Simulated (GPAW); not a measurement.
# Cl K edge of CdCl2 (R-3m): cell size and cost

How large a supercell does the Cl K edge of CdCl2 (R-3m) need, and what does it cost? The absorber has 3 Cd at 2.66 Å (pyramidal, site symmetry 3m).

The runs were made apart and are set side by side; the one with the holes farthest apart serves as the reference. All curves get a further Gaussian of 1.5 eV full width, so that line shapes and meshes matter less.

The database entry behind the starting cell has ideal inner coordinates that were not refined, so it need not match the best structure at ambient conditions.

### Step 1. Cost and result by level

| run | hole distance (Å) | k mesh | core time | raw zero (eV) | zero less the added terms (eV) | r.m.s. from the reference after the best shift (%) |
| --- | --- | --- | --- | --- | --- | --- |
| GPAW LDA, 9 atoms | 6.2 | 4×4×4 | 12 min | 2825.3 | 2807.5 | 4 |
| GPAW LDA, 12 atoms | 7.3 | 4×4×4 | 18 min | 2825.4 | 2807.6 | - |

Times are from shared hosts. The zero: total-energy differences plus the lowest empty eigenvalue of the charged cell, less 17.8 eV, the free-atom term for the hole's spin; LDA puts this hole about 10 eV below PBE, itself good to a few eV.

| E (eV) | GPAW LDA, 9 atoms | GPAW LDA, 12 atoms |
| --- | --- | --- |
| -2.00 | 0.00 | 0.00 |
| -1.25 | 0.00 | 0.01 |
| -0.50 | 0.06 | 0.08 |
| 0.25 | 0.39 | 0.47 |
| 1.00 | 1.11 | 1.21 |
| 1.75 | 1.32 | 1.30 |
| 2.50 | 0.68 | 0.62 |
| 3.25 | 0.37 | 0.37 |
| 4.00 | 0.68 | 0.70 |
| 4.75 | 1.19 | 1.15 |
| 5.50 | 1.62 | 1.55 |
| 6.25 | 1.74 | 1.77 |
| 7.00 | 1.58 | 1.69 |
| 7.75 | 1.21 | 1.24 |
| 8.50 | 0.80 | 0.75 |
| 9.25 | 0.58 | 0.51 |
| 10.00 | 0.52 | 0.46 |
| 10.75 | 0.54 | 0.48 |
| 11.50 | 0.58 | 0.55 |
| 12.25 | 0.61 | 0.63 |
| 13.00 | 0.66 | 0.72 |
| 13.75 | 0.76 | 0.82 |
| 14.50 | 0.93 | 0.94 |
| 15.25 | 1.12 | 1.11 |
| 16.00 | 1.30 | 1.29 |
| 16.75 | 1.41 | 1.41 |
| 17.50 | 1.40 | 1.41 |
| 18.25 | 1.31 | 1.30 |
| 19.00 | 1.19 | 1.17 |
| 19.75 | 1.10 | 1.07 |
| 20.50 | 1.05 | 1.03 |
| 21.25 | 1.03 | 1.02 |
| 22.00 | 1.03 | 1.03 |
| 22.75 | 1.03 | 1.02 |
| 23.50 | 1.03 | 1.03 |
| 24.25 | 1.06 | 1.05 |
| 25.00 | 1.11 | 1.10 |
| 25.75 | 1.18 | 1.17 |
| 26.50 | 1.25 | 1.24 |
| 27.25 | 1.30 | 1.29 |
| 28.00 | 1.33 | 1.31 |
| 28.75 | 1.32 | 1.31 |
| 29.50 | 1.29 | 1.28 |
| 30.25 | 1.25 | 1.24 |
| 31.00 | 1.21 | 1.20 |
| 31.75 | 1.17 | 1.16 |

### Step 2. Reading

The smallest cell differs from the reference by 4 % r.m.s. after a shift of 0.0 eV at 0.70 of its cost, so it already gives the shape. Its highest intensity below 16 eV lies at 6.1 eV against 6.5 eV. Whether the reference itself is converged wasn't tested.

 Lifetime broadening is put in by hand, and intensities beyond about 20 eV depend on it. Meshes are coarse enough for small ripples in CdCl2 (R-3m) and CdCl2 (R-3m). Some cells keep the holes under 6.5 Å apart, so shapes are probably not fully converged. The structures are entries of the Crystallography Open Database, used as given.

Wall times in the study that this comes from, which may hold more runs than are used here (GPAW, LDA, CdCl2, cutoff 500 eV), on shared hosts:

| run | atoms | k-mesh | spectrum's k-mesh | empty bands | core hole | hardware | wall time |
| --- | --- | --- | --- | --- | --- | --- | --- |
| SCF | 3 | 8×8×8 | – | – | – | 8 MPI ranks of Arm Neoverse V2 | 29 s |
| SCF | 12 | 3×3×3 | – | – | – | 8 MPI ranks of Arm Neoverse V2 | 19 s |
| core-level spectrum | 12 | 3×3×3 | 4×4×4 | 180 | FCH | 8 MPI ranks of Arm Neoverse V2 | 2.2 min |
| SCF | 3 | 8×8×8 | – | – | – | 4 MPI ranks of Arm Neoverse V2 | 53 s |
| SCF | 9 | 3×4×4 | – | – | – | 4 MPI ranks of Arm Neoverse V2 | 37 s |
| core-level spectrum | 9 | 3×4×4 | 4×4×4 | 136 | FCH | 4 MPI ranks of Arm Neoverse V2 | 3.1 min |

[Hosts, paths, dates, database ids (printed as entryN), source tags and the programs' standing remarks are cut or masked in the printed files.]
